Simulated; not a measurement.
# A convergence test on CaS (Oldhamite): k mesh of the hybrid

Aim: see how gap, energy and time of CaS (Oldhamite) follow the k mesh of the hybrid.

Main program and level: unnamed code; DFT, HSE06, plane waves, PAW; PAW set soft_1.

The database entry behind the starting cell differs from later determinations by our own check (0.1 to 0.3 % short, probably kX units), so it need not match the best structure at ambient conditions.

### 1. Starting point

Symmetry: Fm-3m, No. 225, cubic system. The conventional cell has a = 5.686 Å, b = 5.686 Å, c = 5.686 Å, α = 90.00°, β = 90.00°, γ = 90.00°. Nearest to Ca lie 6 S at 2.84 Å. S has 6 Ca at 2.84 Å nearest. Farther neighbours and most contacts between anions are not listed.

The cell and positions come from the Crystallography Open Database and are kept as given unless a step says otherwise.

### 2. k mesh of the hybrid: 2×2×2

input.yaml

```yaml
crystal:
  lattice:
    - [0.0, 2.843, 2.843]
    - [2.843, 0.0, 2.843]
    - [2.843, 2.843, 0.0]
  atoms:
    - { symbol: Ca, position: [0.0, 0.0, 0.0] }
    - { symbol: S, position: [0.5, 0.5, 0.5] }
kpoints:
  mp_grid: { grid: [2, 2, 2] }
  band_path:
    path:
      - [0.0, 0.0, 0.0]
      - [0.5, 0.0, 0.5]
      - [0.625, 0.25, 0.625]
      - [0.375, 0.375, 0.75]
      - [0.5, 0.5, 0.5]
      - [0.5, 0.25, 0.75]
    npoints: 1
hamiltonian:
  xc: hse06
  pseudopotentials: { kind: paw, paw: { folder: soft_1 } }
scf:
  occupations: { method: fixed }
  n_extra_bands: 4
output:
  eigenvalues: true
```

On the command line:

```bash
dft run input.yaml --threads 24 --pin off --max-ram 82944MiB --backend cuda --events-out ev --progress --plain --runs-dir out --devices 1 --max-vram 78GiB
```

Numbers of over 12 decimals in the logs are rounded to 6 here.

The log of the run:

```text
scf.n_extra_bands = 4 over 8 filled bands (N_el = 16.0): the run solves 12 bands
exact exchange: scf.exx.singularity resolves to wigner_seitz, which cuts the screened interaction at the faces of the exchange supercell's Wigner-Seitz cell, so that each pair interacts once, at the shortest of its separations (the periodic images that this leaves out come, for a point-like exchange hole, to about 0.099 eV on a filled level). The cut falls within the interaction's reach, and what an exchange supercel [...]
GPUs: using 1 of 1 available (devices: 1).
Engine: dft, aarch64-unknown-linux-gnu
Pseudopotentials: kind: paw
Pseudopotential: Ca, paw, valence charge 10, recommended cutoff 420 eV (normal), soft_1/Ca.paw
Pseudopotential: S, paw, valence charge 6, recommended cutoff 420 eV (normal), soft_1/S.paw
Functional definition: HSE06
  parameter a = 0.25
  parameter omega = 0.11/bohr
  exchange = pbe_x - a*pbe_x_sr(omega) + a*exact_x_sr(omega)
  correlation = pbe_c
davidson cushion auto → on  (no smearing: the cushion is to keep the highest requested band from converging to the state above it; pin scf.eigensolver.cushion to override)
device memory: the entry about to start is reckoned to put 0.8 GiB on a device that reports 181.8 GiB free (of which the cap on the GPU budget leaves the run 78.0 GiB)
GPU FFT provider: cuFFT
GPU libraries: cuBLAS 13.8.1, cuFFT 12.4.0, cuSOLVER 12.3.2
GPU matrix products: emulated (plane waves: as basis.precision tells), large ones in fixed point in workspaces of 1.00 GiB
Crystal: 2 atoms, lattice volume = 45.958 Å³
Basis set: ecut = 420 eV, 893 PW (Γ)
Bands: 12, of which v1, the nominal top of the filled ones, is band 8 counted from 1 (7 counted from 0)
Symmetry: 48 space group operations
Space group: Fm-3m (ITA 225), of the structure as read, at distance tolerance 3.6e-5 Å
k-points: 3 of 8
Non-local potential: Ca, projectors of the file, l = 0: 3, l = 1: 2, l = 2: 2
Non-local potential: S, projectors of the file, l = 0: 2, l = 1: 2, l = 2: 1
PAW form: soft (Blöchl's): semilocal exchange-correlation on the pseudo side does not see the compensation charge
PAW frozen core: Ca, regenerated for the run's functional, and the local potential with it (the file was generated under x = pbe(κ = 0.804, μ = 0.219515), c = pbe(β = 0.066725))
PAW frozen core: S, regenerated for the run's functional, and the local potential with it (the file was generated under x = pbe(κ = 0.804, μ = 0.219515), c = pbe(β = 0.066725))
PAW one-centre angular grid: Ca, 110 points (default); XC on 64 Gauss nodes
PAW one-centre angular grid: S, 110 points (default); XC on 64 Gauss nodes
Initial density: superposition of atomic densities (chi_scale 0.1, normalization cell, long waves kept (reshape's long-wave potential 0.00 eV rms))
Initial wavefunctions: pseudopotential atomic-orbital guess
GPU buffer pool allocated for 19683 grid points (all kernels)
GPU transforms: local potential and band sums: pruned to the plane-wave sphere, on 25×27×27
Functional: x = pbe(κ = 0.804, μ = 0.219515), c = pbe(β = 0.066725), warm-up for x = pbe(κ = 0.804, μ = 0.219515) + 0.25 (exact − pbe) at short range (hse, ω = 0.207870 Å⁻¹), c = pbe(β = 0.066725); HSE06 as pw.x's `hse` composes it (authors' and Libxc's form: `xc: wpbeh`)
SCF iter   1: F=—  HF=-2722.859980 eV  |F-HF|=—  |Δ(HF+E_count)|=         —  Δρ=3.49e-2  dr2=7.02e-1  ethr=1.00e-1  ⟨swp⟩=8.0  Hψ=145  notcnv=0
preconditioner: auto → none  [insulator: Δε(μ)=1.728 eV  Ē_g=8.332 eV  n_scr=14 (ndim 8)  ℏωp=15.5 eV  f_vac=0.000]
SCF iter   2: F=—  HF=-2722.649479 eV  |F-HF|=—  |Δ(HF+E_count)|=   2.11e-1  Δρ=1.31e-2  dr2=8.85e-2  ethr=4.39e-3  ⟨swp⟩=5.7  Hψ=113  notcnv=0
SCF iter   3: F=—  HF=-2722.666573 eV  |F-HF|=—  |Δ(HF+E_count)|=   1.71e-2  Δρ=5.79e-3  dr2=1.25e-2  ethr=5.53e-4  ⟨swp⟩=3.0  Hψ=96  notcnv=0
iter 4 solved again at ethr=7.41e-6 eV; its pass at ethr=7.81e-5 eV (dr2=1.19e-3 eV) is discarded
[...]
preconditioner: auto → none  [insulator: Δε(μ)=3.414 eV  Ē_g=10.915 eV  n_scr=14 (ndim 8)  ℏωp=15.5 eV  f_vac=0.000]
SCF iter   2: F=—  HF=-2724.234736 eV  |F-HF|=—  |Δ(HF+E_count)|=   3.94e-3  Δρ=1.39e-3  dr2=1.00e-3  ethr=8.22e-7  ⟨swp⟩=5.7  Hψ=146  notcnv=0  defer=1
SCF iter   3: F=—  HF=-2724.239869 eV  |F-HF|=—  |Δ(HF+E_count)|=   5.13e-3  Δρ=3.62e-4  dr2=8.75e-5  ethr=8.22e-7  ⟨swp⟩=4.7  Hψ=133  notcnv=0
SCF iter   4: F=—  HF=-2724.239841 eV  |F-HF|=—  |Δ(HF+E_count)|=   2.82e-5  Δρ=6.72e-5  dr2=9.81e-6  ethr=5.17e-7  ⟨swp⟩=4.0  Hψ=103  notcnv=0
SCF iter   5: F=-2724.239964 eV  HF=-2724.239967 eV  |F-HF|=2.57e-6  |Δ(HF+E_count)|=   1.26e-4  Δρ=6.85e-5  dr2=3.41e-6  ethr=1.00e-8  ⟨swp⟩=5.0  Hψ=136  notcnv=0  defer=1
SCF 2 stopped early in 5 iterations: F = -2724.239964 eV  dr2 = 3.41e-6
  greatest PAW one-centre occupation: 0.996 electrons in one spin orbital (limit 2), on the Ca atom at site 0 (counted from 0), in its partial waves of l = 0
hybrid outer 1: dexx = +6.644e-3 eV, tail = 1.88e-5 eV
GPU FFT provider: cuFFT
GPU libraries: cuBLAS 13.8.1, cuFFT 12.4.0, cuSOLVER 12.3.2
GPU matrix products: emulated (plane waves: as basis.precision tells), large ones in fixed point in workspaces of 1.00 GiB
GPU buffer pool allocated for 19683 grid points (all kernels)
GPU transforms: local potential and band sums: pruned to the plane-wave sphere, on 25×27×27
Exchange kernel: α = 0.2500, screened, ω = 0.2079 Å⁻¹, Wigner–Seitz truncation, v(0) = 718.8732 eV·Å³, q-mesh 2×2×2, nearest image of the exchange supercell L = 8.04 Å, pair-density grid 15×15×15, without the augmentation charges, whose exchange is taken in its separable form by FFT convolution over the k-point mesh (sized by the pseudopotential files, 24×24×24 at the most), smooth part of the exact exchange by density-matrix convolution in up to 141.6 MiB of GPU memory as planned if the GPU has room (build and FFT work areas not counted)
Frozen-core exchange: fock
SCF iter   1: F=—  HF=-2724.239983 eV  |F-HF|=—  |Δ(HF+E_count)|=         —  Δρ=4.18e-5  dr2=1.31e-6  ethr=5.88e-7  ⟨swp⟩=3.3  Hψ=93  notcnv=0
preconditioner: auto → none  [insulator: Δε(μ)=3.345 eV  Ē_g=10.803 eV  n_scr=14 (ndim 8)  ℏωp=15.5 eV  f_vac=0.000]
iter 2 solved again at ethr=1.02e-10 eV; its pass at ethr=5.67e-9 eV (dr2=1.63e-8 eV) is discarded
SCF iter   2: F=-2724.239982 eV  HF=-2724.239982 eV  |F-HF|=3.20e-9  |Δ(HF+E_count)|=   3.81e-7  Δρ=9.89e-6  dr2=3.83e-8  ethr=1.02e-10  ⟨swp⟩=2.7  Hψ=215  notcnv=0
SCF 3 converged in 2 iterations: F = -2724.239982 eV  dr2 = 3.83e-8
hybrid outer 2: dexx = +1.660e-7 eV, tail = 8.19e-8 eV, Δε = 4.09e-3 eV (about 3.62e-4 eV left of the loop's levels)
the search or the solves at the SCF's close seem to have found levels that the self-consistency loop had missed (the run counts 2). By its estimate they hold under 1e-12 electrons; where the run keeps them, the occupations were computed again with them
device memory: the entry about to start is reckoned to put 0.3 GiB on a device that reports 180.7 GiB free (of which the cap on the GPU budget leaves the run 78.0 GiB)
NSCF: frozen V_eff on 6 k-points
hybrid SCF converged: 2 outer / 7 inner (+5 warm-up), last move |dexx| = 1.66e-7 eV, tail = 8.19e-8 eV
Stability not checked: this state was not tested for a lower state beside it, because the functional holds exact exchange (a hybrid, or Hartree-Fock), whose exchange loop this test does not read (fock_operator; see scf.lower_state_search)
Free energy (F): -2724.239983 eV
Frozen-core exchange: fock
Harris-Foulkes:  -2724.239983 eV  (|F-HF|=3.20e-9)
Internal energy: -2724.239983 eV  (E = F + TS)
E sigma→0 (E₀):  -2724.239983 eV
Fermi energy:    5.557427 eV
--- Per-component energies (eV) ---
  E_band       = -160.167612
  E_kinetic    = 363.283113
  E_local      = -828.765976  (includes V_loc(G=0)·N_el)
  E_nonlocal   = 123.431685
  E_hartree    = 267.637803
  E_xc         = -175.793102
  E_vxc        = -194.975602  (∫ρ·V_xc dr)
  E_exx        = -40.354282  (= α·E_x^exact, valence–valence)
  E_paw        = -1478.299553  (= ΣΔE_a)
  E_vpaw       = -77.707762  (= ΣTr[D̂ρ^β])
  E_aug_tail   = -0.000004  (compensation charges beyond the density's cutoff)
  E_ewald      = -955.134092
  E_core_change = -0.245574  (= ΣΔE_core)
  E_smearing   = -0.000000  (= −TS)
  E_closure    = 0.000000  (closes the sum)
  Σ components = -2724.239983   (vs F -2724.239983, Δ=4.55e-13)
--- Band table (eV) ---
  k-point 0: bands = [... 4 lower, -6.8503, 5.5574, 5.5574, 5.5574, 10.8306, 10.9117, 10.9117, 10.9117]
  k-point 1: bands = [... 4 lower, -5.9307, 2.2102, 4.3233, 4.3233, 11.7611, 13.0866, 13.2761, 13.2761]
  k-point 2: bands = [... 4 lower, -6.1375, 3.0533, 4.6588, 4.6588, 8.9016, 12.5169, 12.6487, 13.8817]
```

It took 2.5 s on 1 × NVIDIA GB200 (shared by 2 runs) with 24 threads of Arm Neoverse V2, shared host; peak memory 1.1 GiB; 5.5 s of CPU time.

This step gave:

```
gap                     : 3.344 eV
valence top at          : Γ
conduction bottom at    : X
least direct gap        : 4.243 eV
exact-exchange fraction : 0.25
```

The gap is indirect, with the least direct gap 0.90 eV higher.

### 3. k mesh of the hybrid: 6×6×6

Edit input.yaml of step 2 so:

```diff
@@ -9,3 +9,3 @@
 kpoints:
-  mp_grid: { grid: [2, 2, 2] }
+  mp_grid: { grid: [6, 6, 6] }
   band_path:
```

The log of the run:

```text
[...]
GPUs: using 1 of 1 available (devices: 1).
[...]
GPU FFT provider: cuFFT
GPU libraries: cuBLAS 13.8.1, cuFFT 12.4.0, cuSOLVER 12.3.2
[...]
Crystal: 2 atoms, lattice volume = 45.958 Å³
Basis set: ecut = 420 eV, 893 PW (Γ)
Bands: 12, of which v1, the nominal top of the filled ones, is band 8 counted from 1 (7 counted from 0)
[... 1 set-up line as in the run before ...]
[...]
k-points: 16 of 216
[...]
E sigma→0 (E₀):  -2724.802376 eV
Fermi energy:    5.404035 eV
[...]
--- Band table (eV; the first three rows and the last of 16) ---
  k-point 0: bands = [... 4 lower, -7.1115, 5.4040, 5.4040, 5.4040, 10.6185, 10.8805, 10.8805, 10.8805]
  k-point 1: bands = [... 4 lower, -6.9016, 4.2955, 5.0278, 5.0278, 10.7935, 11.3190, 11.3190, 11.9601]
  k-point 2: bands = [... 4 lower, -6.4454, 2.6894, 4.4290, 4.4290, 11.0756, 12.3925, 12.3925, 13.4746]
  k-point 15: bands = [... 4 lower, -6.3020, 3.1065, 3.8573, 3.8971, 10.2358, 12.7059, 12.8512, 13.5711]
[key lines of the parts left out:]
Free energy (F): -2724.802376 eV
```

It took 4.1 s on 1 × NVIDIA GB200 (shared by 2 runs) with 24 threads; peak memory 1.1 GiB; 11 s of CPU time.

This step gave:

```yaml
gap: 3.398 eV
valence_top_at: Γ
conduction_bottom_at: X
least_direct_gap: 4.308 eV
```

The gap is 3.398 eV, +0.053 eV from the run before at this level.

### 4. The series

Differences are against the last row; a negative gap means that bands overlap, and a run with a band path holds that path's time. Times are wall times on 1 × NVIDIA GB200 (shared by 2 runs) with 24 threads of Arm Neoverse V2, shared host, good to a factor of about two.

```csv
k mesh of the hybrid,gap (eV),direct gap (eV),gap error (eV),energy error (meV/atom),irreducible k,time
2×2×2,3.344,4.243,−0.053,+281.2,3,2.5 s
6×6×6,3.398,4.308,+0.000,+0.0,16,4.1 s
```

### 5. Results

```
2×2×2 : 3.344 eV
6×6×6 : 3.398 eV
```

What this shows: The gap holds to 0.02 eV from 6×6×6 on, the last run itself, so the series does not show convergence. At 2×2×2 the gap is off by −0.053 eV and the energy by +281 meV/atom. The gap is read over the mesh and added points near the edges, so meshes differ mainly through the density and, for a hybrid, the exchange operator.

[Paths, hosts, dates, memory and timing lines, banners, echoed tables and standing remarks are left out of the program output.]

[Logs are printed without paths, hosts, clocks, repeated set-up lines and the standing remarks that a program may print on its own settings, such as how far it seeks lower states.]

[Runs of the session that timed out or met a known fault of the program may be left out.]

[Cells called generated may have been cut or substituted from an entry of the Crystallography Open Database or the Materials Project.]

[Hosts, paths, dates, database ids (printed as entryN), source tags and the programs' standing remarks are cut or masked in the printed files.]
